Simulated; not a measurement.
**From PBE to G0W0: Si3N4 (Fd-3m)**

Aim: the quasiparticle gap of Si3N4 (Fd-3m), starting from PBE.

Method: PBE, then G0W0 on it, plane waves, PAW.

**The experiments to reproduce.**

- Gap 4.3 ± 0.25 eV: gap from soft X-ray absorption and emission edges; soft X-ray absorption and emission spectroscopy; powder (earlier literature measurement) (quoted in “Photoluminescence and electronic transitions in cubic silicon nitride”, 2016, pmc:4698759).

Report form: the programs' logs are mostly left out.

## (1) The structure

Symmetry: Fd-3m, No. 227, cubic system. The conventional cell has a = 7.787 Å, b = 7.787 Å, c = 7.787 Å, α = 90.00°, β = 90.00°, γ = 90.00°. Nearest to Si lie 6 N at 1.89 Å. Nearest to Si lie 4 N at 1.79 Å. N has 4 Si at 1.79 to 1.89 Å nearest. Farther neighbours and most contacts between anions are not listed.

As a file:

```cif
data_structure
_symmetry_space_group_name_H-M 'Fd-3m:1'
_symmetry_Int_Tables_number 227
_cell_length_a 7.7874
_cell_length_b 7.7874
_cell_length_c 7.7874
_cell_angle_alpha 90.000
_cell_angle_beta 90.000
_cell_angle_gamma 90.000
_cell_volume 472.26
loop_
_atom_site_label
_atom_site_type_symbol
_atom_site_symmetry_multiplicity
_atom_site_Wyckoff_symbol
_atom_site_fract_x
_atom_site_fract_y
_atom_site_fract_z
_atom_site_occupancy
Si1 Si 16 d 0.37500 0.87500 0.12500 1
Si2 Si 8 a 0.25000 0.25000 0.25000 1
N1 N 32 e 0.36756 0.86756 0.36756 1
```

The cell and positions are those that the Materials Project relaxed with its own functionals (PBE, PBE+U or r2SCAN), kept fixed. This is not the form that Si3N4 usually takes at ambient conditions.

## (2) Bands along the symmetry lines

The cheap functional maps the bands first; the places of the edges decide which points the dearer methods must see.

This step: DFT, PBE, plane waves, PAW; PAW set soft_1.

File input.yaml:

```yaml
crystal:
  lattice:
    - [0.0, 3.893718, 3.893718]
    - [3.893718, 0.0, 3.893718]
    - [3.893718, 3.893718, 0.0]
  atoms:
    - { symbol: Si, position: [0.125, 0.125, 0.625] }
    - { symbol: Si, position: [0.125, 0.625, 0.125] }
    - { symbol: Si, position: [0.625, 0.125, 0.125] }
    - { symbol: Si, position: [0.125, 0.125, 0.125] }
    - { symbol: Si, position: [0.75, 0.75, 0.75] }
    - { symbol: Si, position: [0.5, 0.5, 0.5] }
    - { symbol: "N", position: [0.367563, 0.367563, 0.367563] }
    - { symbol: "N", position: [0.352689, 0.882437, 0.882437] }
    - { symbol: "N", position: [0.882437, 0.882437, 0.352689] }
    - { symbol: "N", position: [0.882437, 0.352689, 0.882437] }
    - { symbol: "N", position: [0.367563, 0.367563, 0.897311] }
    - { symbol: "N", position: [0.367563, 0.897311, 0.367563] }
    - { symbol: "N", position: [0.882437, 0.882437, 0.882437] }
    - { symbol: "N", position: [0.897311, 0.367563, 0.367563] }
kpoints:
  mp_grid: { grid: [6, 6, 6] }
  band_path:
    path:
      - [[0.0, 0.0, 0.0], [0.5, 0.0, 0.5], [0.625, 0.25, 0.625]]
      - [[0.375, 0.375, 0.75], [0.0, 0.0, 0.0], [0.5, 0.5, 0.5], [0.5, 0.25, 0.75], [0.5, 0.0, 0.5]]
    npoints: 10
hamiltonian:
  xc: pbe
  pseudopotentials: { kind: paw, paw: { folder: soft_1 } }
scf:
  occupations: { method: fermi_dirac, width: 0.02 }
  n_extra_bands: 8
output:
  eigenvalues: true
  forces: true
  stress: true
  write_density: true
  write_potential: true
  elf: true
  volumetric_format: npy
```

On the command line:

```
$ dft run input.yaml --threads 3 --pin off --max-ram 92160MiB --backend cuda --events-out ev --progress --plain --runs-dir out --devices 1 --max-vram 13GiB
```

Run time: 12 s. Hardware: 1 × NVIDIA H100 80GB HBM3 (shared by 6 runs) with 3 threads of AMD EPYC 7R13 (Zen 3), shared host; peak memory 0.94 GiB; 10 s of CPU time.

This step gave:

```
pressure             : 0.1153 GPa
filled bands         : 32
gap                  : 3.341 eV
valence top at       : k = (0.000, 0.167, -0.167)
conduction bottom at : Γ
least direct gap     : 3.384 eV
```

The gap is indirect, with the least direct gap 0.04 eV higher.

Electronic bands along the path, in eV, zero at the top of the highest nominally filled band:

```csv
point,band 29,band 30,band 31,band 32,band 33,band 34,band 35,band 36
Γ,-0.16,-0.04,-0.04,-0.04,3.34,3.34,3.34,4.88
halfway,-0.58,-0.57,-0.57,-0.25,4.38,4.94,4.94,5.97
X,-1.10,-1.10,-0.42,-0.42,6.62,6.62,6.95,6.95
halfway,-1.28,-1.16,-0.59,-0.35,6.61,6.65,6.95,6.97
U,-1.45,-1.20,-0.96,-0.21,6.19,6.64,6.92,7.12
jump to K,-1.45,-1.20,-0.96,-0.21,6.19,6.64,6.92,7.12
halfway,-0.76,-0.75,-0.58,0.00,4.53,4.70,4.91,6.30
Γ,-0.16,-0.04,-0.04,-0.04,3.34,3.34,3.34,4.88
halfway,-0.49,-0.44,-0.14,-0.14,4.08,4.34,4.34,5.97
L,-0.47,-0.47,-0.33,-0.33,4.92,5.76,5.76,6.23
halfway,-1.23,-1.12,-0.41,-0.34,5.64,6.23,6.31,6.86
W,-1.05,-1.05,-0.73,-0.73,6.64,6.64,7.15,7.15
halfway,-1.26,-1.26,-0.52,-0.52,6.68,6.68,6.98,6.98
X,-1.10,-1.10,-0.42,-0.42,6.62,6.62,6.95,6.95
```

Electrostatic potential energy in the ac plane at fractional y = 0.353, with atoms of N within 0.2 Å of it. With pseudopotentials it is smooth inside the atoms' cores, unlike the true potential.

Ten even steps from '0' (-40 eV) to '9' (14 eV), each cell a mean:
```
999720279996115
799950049997201
699984249999621
899998779999976
999999878999999
899999755799999
889998843589999
888854774577447
799720278787202
589850048998400
589985259999852
899998789999997
899999989999999
889988988999999
888855788898679
```
Columns run along a (5.5 Å; values clipped at the 3rd and 97th percentile), rows up along c (5.5 Å). Atoms in or near the plane, at fractional coordinates: N at (0.37, 0.37), N at (0.88, 0.88), N at (0.37, 0.90), N at (0.90, 0.37).

ELF in the ac plane at fractional y = 0.353, with atoms of N within 0.2 Å of it. It is the smooth field of the valence electrons, not physical close to the nuclei.

Ten even steps from '_' (0.07) to '@' (0.84), each cell a mean:
```
##::++@@##--##@@++::##@@****@@
@@==::##%%--::@@##::==%%**__**
@@++..::##%%##@@%%::..++%%****
@@++____--##@@@@%%--__..++%%@@
##==______--##@@##--____..==##
--::..::------==--::----::::::
::::==##%%%%##--..--##%%%%##++
++::++@@@@%%@@@@--==@@@@@@@@@@
%%----%%##--**@@##--##@@##::##
%%++::++##----%%%%----##%%----
%%**..::**####@@%%--__--##%%##
%%++..__::++%%@@##::____::##@@
++--......::--++==..____..::++
::::--++**++--::::::==++++==::
--::++%%%%%%%%++::--##@@@@@@##
```
Columns run along a (5.5 Å), rows up along c (5.5 Å). Atoms in or near the plane, at fractional coordinates: N at (0.37, 0.37), N at (0.88, 0.88), N at (0.37, 0.90), N at (0.90, 0.37).

## (3) G0W0 on the 4×4×4 mesh

G0W0 replaces the xc potential by the self-energy, built once from these orbitals. Only a window of levels is corrected, while the sums run over the empty bands that the input names. This step takes PAW set soft_1 files.

This step: G0W0 on PBE, plane waves, PAW; PAW set soft_1.

input.yaml, the sections that differ from step 2:

```yaml
kpoints:
  mp_grid: { grid: [4, 4, 4] }
scf:
  occupations: { method: fixed }
gw:
  n_empty_bands: 647
  ecut_chi: 180.0
  qp_bands: [v4, c4]
  qp_kpoints: band_edges
  screening: { model: contour_deformation }
# crystal, hamiltonian: as in step 2
# output: removed
```

Wall time 31 s (1 × NVIDIA H100 80GB HBM3 (shared by 6 runs) with 3 threads); peak memory 1.9 GiB; 48 s of CPU time.

This step gave:

| Item | Value |
| --- | --- |
| bands summed | 679 |
| RPA ε∞ on this mesh (eigenvalues) | 5.070, 5.070, 5.070 |
| plane waves in the screening matrix | 645 |
| q-points in the mesh | 64 |
| G0W0 gap on the mesh | 4.752 eV |
| k of the valence top | 0, 0.25, -0.25 |
| k of the conduction bottom | 0, 0, 0 |
| starting gap on the mesh | 3.368 eV |
| Z at the valence top | 0.7987 |
| Z at the conduction bottom | 0.8355 |
| least direct G0W0 gap on the computed points | 4.777 eV |

The gap on the mesh goes from 3.37 eV to 4.75 eV, a correction of +1.38 eV. Between the two edge states, bare exchange in place of the xc potential would open the gap by 8.60 eV, and correlation takes back 7.21 eV. The start differs from the 3.34 eV found before because this mesh misses an edge.

Limits: finite bands, cutoff and mesh. v1 is the top filled band, c1 the lowest empty one. The levels before and after the correction (eV, zero at the valence-band top of each column):

```csv
,conduction bottom,valence top
Kohn-Sham,3.37,0.00
G0W0,4.75,0.00
```

```csv
,level,occupation,energy (eV)
Kohn-Sham,Γ v3-v1,2,-0.015
Kohn-Sham,Γ c1-c3,0,3.368
Kohn-Sham,(0 0.25 -0.25) v3,2,-0.934
Kohn-Sham,(0 0.25 -0.25) v2,2,-0.844
Kohn-Sham,(0 0.25 -0.25) v1,2,0.000
Kohn-Sham,(0 0.25 -0.25) c1,0,5.083
Kohn-Sham,(0 0.25 -0.25) c2,0,5.592
Kohn-Sham,(0 0.25 -0.25) c3,0,5.873
G0W0,Γ v3-v1,2,-0.025
G0W0,Γ c1-c3,0,4.752
G0W0,(0 0.25 -0.25) v3,2,-1.038
G0W0,(0 0.25 -0.25) v2,2,-0.932
G0W0,(0 0.25 -0.25) v1,2,0.000
G0W0,(0 0.25 -0.25) c1,0,6.551
G0W0,(0 0.25 -0.25) c2,0,7.121
G0W0,(0 0.25 -0.25) c3,0,7.373
```

Mean over the mesh in bins of 0.25 1/Å. The static inverse dielectric function, diagonal by length of q+G:

```csv
length of q+G (Å⁻¹),"static inverse dielectric function, diagonal"
0.35,0.222
0.51,0.241
0.70,0.271
0.96,0.323
1.25,0.383
1.50,0.439
1.76,0.496
2.02,0.550
2.26,0.596
2.49,0.640
2.75,0.686
3.00,0.725
3.25,0.760
3.49,0.790
3.74,0.816
3.99,0.840
4.25,0.861
4.51,0.880
4.76,0.897
5.00,0.913
5.25,0.927
5.50,0.939
5.75,0.950
6.00,0.960
6.25,0.967
6.50,0.974
6.75,0.979
```

How the two edges are built up, in eV (the quasiparticle level is the starting level plus Σx plus Σc less Vxc):

```csv
run,edge,start,Σx,Σc,Vxc,Z,QP
G0W0,valence top,10.95,-22.35,2.93,-18.56,0.80,10.09
G0W0,conduction bottom,14.32,-8.58,-4.28,-13.39,0.84,14.84
```

The mesh misses an edge: the PBE gap is 3.37 eV on it and 3.34 eV over path and its own mesh together. Taking the shift of +1.38 eV as rigid gives 4.73 eV for the zone.

## (4) What came out

| Item | Value |
| --- | --- |
| PBE gap | 3.34 eV, indirect (only 42 meV under the direct gap) |
| G0W0 gap on the mesh | 4.75 eV, from k = (0.000, 0.250, -0.250) to k = Γ |
| G0W0 gap over the zone (rigid shift) | 4.73 eV |
| GW settings | 4×4×4 mesh, 647 empty bands, screening to 180 eV, PAW set soft_1 files |
| known limits | not at the basis limit |

The correction moves the gap on the mesh from 3.37 eV to 4.75 eV (+1.38 eV): the valence edge shifts by −0.86 eV and the conduction edge by +0.52 eV on the run's own scale. Z is 0.80 and 0.84 at the edges, as usual for well-defined quasiparticles. The GW step took 31 s, about 2.6 times the 12 s of the PBE step. The run is at finite bands, cutoff and mesh; with a second rung (332 bands and 108 eV gave 4.56 eV, 679 bands and 180 eV 4.75 eV), a line in one over the bands estimates the limit at 4.94 eV on this mesh. Against experiment, by G0W0@PBE: the gap of 4.73 eV lies +0.43 eV from the measured 4.3 ± 0.25 eV (electronic, quoted 2016). The step to the limit would move the fundamental gap by +0.18 eV. The calculation has static nuclei and no excitons; a measured gap holds zero-point and thermal motion, which mostly lowers it.

[Paths, hosts, dates, memory and timing lines, banners, echoed tables and standing remarks are left out of the program output.]

[Logs are printed without paths, hosts, clocks, repeated set-up lines and the standing remarks that a program may print on its own settings, such as how far it seeks lower states.]

[Runs of the session that timed out or met a known fault of the program may be left out.]

[Cells called generated may have been cut or substituted from an entry of the Crystallography Open Database or the Materials Project.]

[Hosts, paths, dates, database ids (printed as entryN), source tags and the programs' standing remarks are cut or masked in the printed files.]
